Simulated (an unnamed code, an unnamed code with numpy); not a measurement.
# Si: band edges, effective masses and transport, part 2 of 2

Aim: where do the bands of Si have their extrema, how heavy are electrons and holes, and what Seebeck coefficient follows?

unnamed code; DFT r2SCAN, scalar-relativistic, plane waves, PAW; PAW set soft_1.

So far. Step 5 (Bands over the whole zone): The path shows an indirect gap of 0.78 eV (valence top at Γ, conduction bottom between Γ and X). The least direct gap is 2.74 eV. Step 8 (Effective masses): The refined gap is 0.771 eV, 41 meV under the value on the ground-state mesh, which misses an extremum. The valence top is threefold here, which spin–orbit coupling would split.

## 9. Boltzmann transport at constant relaxation time

The bands are interpolated by star functions and summed on a fine mesh. With rigid bands and one relaxation time τ, the Seebeck coefficient is free of τ and the conductivities scale with it.

This step: DFT r2SCAN, scalar-relativistic, plane waves, PAW; PAW set soft_1 (unnamed code with numpy post-processing).

Numbers from this step:

```yaml
hole_density_of_states_mass_at_300_k: 0.903 m_e, all valleys
electron_density_of_states_mass_at_300_k: 1.07 m_e, all valleys; rough where light
gap_used: 0.7713 eV
```

Rigid bands, constant relaxation time; rows that the mesh does not resolve are left out; x, y and z agree. Transport, by row, the first 40 of 48 rows:

```
T (K)  doping (cm^-3, + holes)  mu - E_VBM (eV)  S x (uV/K)  sigma/tau x (1/(Ω m s))  kappa_e/tau x (W/(m K s))  S² sigma/tau x (W/(m K² s))  R_H, B along z (cm³/C)  Lorenz number (1e-8 V²/K²)  conductivity mass (m_e)  minority/majority carriers  mean S with tau ~ 1/DOS (uV/K)
  300                 -1.00e21            1.041       -46.1                  8.15e19                    5.77e14                      1.73e11                -0.00397                        2.36                    0.346                    7.00e-20                             -30
  300                 -3.00e20           0.9071       -78.7                  2.70e19                    1.90e14                      1.67e11                  -0.016                        2.34                    0.313                    4.10e-17                           -34.7
  300                 -1.00e20           0.8325      -132.9                  9.67e18                    6.07e13                      1.71e11                 -0.0527                        2.09                    0.292                    2.20e-15                           -91.3
  300                 -3.00e19            0.782      -220.7                  2.98e18                    1.70e13                      1.45e11                  -0.179                        1.91                    0.284                    5.20e-14                          -178.8
  300                 -1.00e19           0.7478      -310.9                  9.99e17                    5.52e12                      9.66e10                  -0.539                        1.84                    0.282                    5.90e-13                          -267.7
  300                 -3.00e18           0.7146      -413.1                  3.00e17                    1.64e12                      5.13e10                    -1.8                        1.82                    0.281                    7.10e-12                          -369.2
  300                 -1.00e18           0.6857      -507.4                  1.00e17                    5.44e11                      2.58e10                    -5.4                        1.81                    0.281                    6.50e-11                          -463.2
  300                 -1.00e17           0.6259      -705.6                  1.00e16                    5.43e10                       4.99e9                     -54                        1.81                    0.281                     6.60e-9                          -661.3
  300                  1.00e17           0.1388       715.1                  9.36e15                    6.06e10                       4.79e9                    62.2                        2.16                    0.301                     6.60e-9                           622.9
  300                  1.00e18           0.0789       517.1                  9.38e16                    6.06e11                      2.51e10                    6.21                        2.15                      0.3                    6.50e-11                           425.1
  300                  3.00e18           0.0498       423.5                  2.82e17                    1.82e12                      5.06e10                    2.06                        2.14                    0.299                    7.00e-12                           331.7
  300                  1.00e19           0.0161       323.1                  9.52e17                    6.02e12                      9.94e10                   0.609                        2.11                    0.296                    5.70e-13                           232.9
  300                  3.00e19          -0.0187       236.8                  2.92e18                    1.77e13                      1.64e11                   0.197                        2.02                     0.29                    4.90e-14                           154.4
  300                  1.00e20          -0.0669       149.1                  9.88e18                    5.58e13                      2.19e11                  0.0551                        1.88                    0.285                    2.30e-15                           102.7
  300                  3.00e20          -0.1371        73.6                  2.85e19                    1.76e14                      1.54e11                  0.0169                        2.06                    0.297                    5.10e-17                            58.1
  300                  1.00e21          -0.3028        32.5                  8.04e19                    5.86e14                      8.51e10                 0.00464                        2.43                    0.351                    2.50e-20                            14.4
  600                 -1.00e21            1.032       -86.7                  8.11e19                    1.10e15                      6.10e11                -0.00397                        2.25                    0.347                    1.60e-10                           -53.5
  600                 -3.00e20           0.8851      -146.8                  2.62e19                    3.43e14                      5.63e11                 -0.0153                        2.19                    0.323                     9.30e-9                           -88.5
  600                 -1.00e20           0.7966      -220.6                  9.10e18                    1.14e14                      4.43e11                  -0.049                        2.08                     0.31                     1.60e-7                          -159.9
  600                 -3.00e19           0.7218      -316.2                  2.78e18                    3.37e13                      2.78e11                  -0.167                        2.02                    0.304                     2.20e-6                          -255.8
  600                 -1.00e19           0.6613      -408.5                  9.32e17                    1.12e13                      1.55e11                  -0.505                           2                    0.303                     2.10e-5                          -348.2
  600                 -3.00e18           0.5977        -511                  2.80e17                    3.46e12                      7.31e10                   -1.68                        2.06                    0.302                     2.40e-4                          -450.7
  600                 -1.00e18           0.5406      -601.9                  9.38e16                    1.49e12                      3.40e10                   -5.02                        2.65                    0.301                      0.0022                          -541.6
  600                 -1.00e17           0.4301      -551.6                  1.28e16                    2.90e12                       3.90e9                   -26.3                        37.7                        -                        0.16                          -493.1
  600                  1.00e17           0.3343       556.4                  1.29e16                    2.86e12                       4.00e9                    29.6                        36.9                        -                        0.16                             524
  600                  1.00e18           0.2238       602.5                  9.48e16                    1.33e12                      3.44e10                    5.41                        2.34                    0.298                      0.0022                           540.3
  600                  3.00e18           0.1667       511.5                  2.83e17                    2.99e12                      7.41e10                    1.82                        1.76                    0.298                     2.40e-4                           449.3
  600                  1.00e19           0.1031       408.6                  9.44e17                    9.60e12                      1.58e11                   0.543                         1.7                    0.299                     2.10e-5                             348
  600                  3.00e19           0.0426       315.3                  2.83e18                    2.88e13                      2.81e11                    0.18                        1.69                    0.299                     2.20e-6                             259
  600                  1.00e20          -0.0319       215.4                  9.37e18                    9.72e13                      4.35e11                  0.0525                        1.73                    0.301                     1.60e-7                           170.9
  600                  3.00e20          -0.1225       130.4                  2.71e19                    3.09e14                      4.61e11                  0.0167                         1.9                    0.312                     9.00e-9                              99
  600                  1.00e21          -0.2946        65.4                  7.98e19                    1.09e15                      3.42e11                 0.00469                        2.28                    0.353                    9.70e-11                            35.1
  900                 -1.00e21            1.015      -121.8                  8.06e19                    1.57e15                      1.20e12                -0.00391                        2.16                     0.35                     3.20e-7                             -79
  900                 -3.00e20           0.8503      -197.4                  2.54e19                    4.80e14                      9.90e11                 -0.0145                         2.1                    0.333                     8.90e-6                          -135.5
  900                 -1.00e20           0.7409        -280                  8.69e18                    1.62e14                      6.82e11                 -0.0457                        2.07                    0.324                     1.10e-4                          -213.6
  900                 -3.00e19           0.6385      -377.3                  2.64e18                    5.40e13                      3.76e11                  -0.154                        2.27                     0.32                      0.0014                          -309.7
  900                 -1.00e19           0.5515      -455.1                  9.04e17                    3.36e13                      1.87e11                  -0.445                        4.13                    0.316                       0.012                          -386.9
  900                 -3.00e18           0.4655        -431                  3.33e17                    5.30e13                      6.18e10                  -0.971                        17.7                        -                        0.11                          -362.1
  900                 -1.00e18           0.4138      -227.9                  2.20e17                    7.49e13                      1.15e10                  -0.666                        37.7                        -                        0.43                            -167
  900                 -1.00e17           0.3841       -26.2                  2.03e17                    8.07e13                       1.39e8                  0.0594                        44.2                        -                        0.92                            17.5
```

Mean of the diagonal. Table of Seebeck coefficient by p-type doping:

```
p-type doping (cm^-3)  300 K (μV/K)  600 K (μV/K)  900 K (μV/K)
               1.0e17           715           556          23.5
               1.0e18           517           602           223
               3.0e18           424           512           420
               1.0e19           323           409           439
               3.0e19           237           315           360
               1.0e20           149           215           261
               3.0e20          73.6           130           173
               1.0e21          32.5          65.4            96
```

Density of states against energy, zero at the valence-band maximum; read off at these points:

```
energy (eV)  density of states (states/eV/cell)
      -1.50                                1.12
      -1.46                                1.15
      -1.40                                1.08
      -1.30                                1.13
      -1.20                               0.811
      -1.10                               0.732
      -1.00                               0.606
      -0.90                               0.526
      -0.80                               0.458
      -0.70                               0.359
      -0.60                               0.345
      -0.50                               0.321
      -0.40                               0.264
      -0.30                               0.216
      -0.20                               0.164
      -0.10                               0.145
       0.00                               0.008
       0.10                                   0
       0.20                                   0
       0.30                                   0
       0.40                                   0
       0.50                                   0
       0.60                                   0
       0.70                                   0
       0.80                               0.056
       0.90                               0.125
       1.00                                0.27
       1.10                               0.312
       1.20                               0.350
       1.30                               0.458
       1.40                               0.458
       1.50                               0.503
       1.60                               0.584
       1.70                               0.609
       1.80                               0.678
       1.90                               0.802
       2.00                               0.917
       2.10                               0.963
       2.20                                1.02
       2.22                                1.14
```

The hot, lightly doped rows show conduction by both carriers. Its onset is set by the gap, which a semilocal level does not get right.

Settings: bands on 18×18×18 points, 1247 star functions (5 a point), sums on 108×108×108; no shift of the gap.

The thermal density-of-states mass of electrons, 1.1 mₑ, agrees with 1.1 mₑ from the curvature and the valley count.

## 10. What came out

* gap: 0.771 eV, indirect
* valence-band maximum: Γ
* conduction-band minimum: Γ–X at 0.84
* electron masses (mₑ): 0.191, 0.191, 0.934
* electron valleys: 6
* hole masses along [100], from the top branch down (mₑ): 0.252, 0.252, 0.172
* hole masses along [111], from the top branch down (mₑ): 0.63, 0.63, 0.0947
* Seebeck coefficient at 300 K, n-type 1e19 cm⁻³ (x, y, z): -311, -311, -311 µV/K
* Seebeck coefficient at 300 K, p-type 1e19 cm⁻³ (x, y, z): 323, 323, 323 µV/K

**Reading.** Si has an indirect gap of 0.77 eV at this level, from Γ to Γ–X at 0.84, with conductivity masses of 0.26 mₑ (from the curvature) for electrons and 0.3 mₑ (thermal average) for holes. The conduction valley is strongly anisotropic: its heaviest mass is 4.9 times its lightest. The valence top is 3-fold degenerate, so holes have several branches whose masses depend on direction. At 1e20 cm⁻³ and 300 K the power factor over τ is larger for holes, by a factor of 1.3; equal relaxation times are assumed, which favours heavy bands. At low doping and high temperature, carriers excited across this gap cut the Seebeck coefficient and raise the Lorenz number. Between 1e17 and 1e18 cm⁻³ the Seebeck coefficient of holes falls by 198 µV/K, the (k/e) ln 10 = 198 µV/K a decade of a non-degenerate gas. At 300 K and 1e18 cm⁻³ the holes give a Lorenz number of 2.15e-8 V²/K², against 1.86e-8 for one parabolic band: non-parabolic or further bands raise it, and so does an edge that the interpolation resolves poorly, so the value is rough. Semilocal functionals usually give gaps that are too small, and light masses that are too light along with them. Without spin–orbit coupling the valence top is threefold; the coupling would split off one band and change the heavy-hole masses. The PAW files were made for PBE, whichever functional acts on the valence electrons.

Computed beside measured:

| quantity | measured | r2SCAN |
| --- | --- | --- |
| band gap (least gap) (eV) | 1.12 | 0.77 (-0.35 eV) |

Measured values from pmc:6179974 (2018).

How well it matches: The band gap is off by -0.35 eV: fair agreement. Local and semilocal functionals usually give gaps below the measured ones. An optical gap can lie under the band gap by the exciton's binding. Zero-point and thermal motion shift the measured gap.

Wall times in the study that this comes from, which may hold more runs than are used here (unnamed code, r2SCAN, Si, 2 atoms, cutoff 500 eV), all on 4 threads of Intel Xeon at 2.50GHz (Skylake/Cascade Lake), shared host:

| run | k-mesh | dense mesh | runs | wall time |
| --- | --- | --- | --- | --- |
| SCF | 6×6×6 | – | 1 | 1.6 s |
| cell relaxation | 8×8×8 | – | 2 | 3.3 to 7.2 s each |
| SCF, dense-mesh levels and bands, from a saved state | 8×8×8 | 18×18×18 | 1 | 4.6 s |
| SCF and states at listed k-points, from a saved state | 8×8×8 | – | 3 | 1.7 to 2.8 s each |

Each time is that of one step. Some steps read the files of earlier runs, which need not all be listed here.

[Launcher and loader lines and one remark on files are left out of these logs.]

[Logs are printed without paths, hosts, clocks, repeated set-up lines and the standing remarks that a program may print on its own settings, such as how far it seeks lower states.]

[Hosts, paths, dates, database ids (printed as entryN), source tags and the programs' standing remarks are cut or masked in the printed files.]
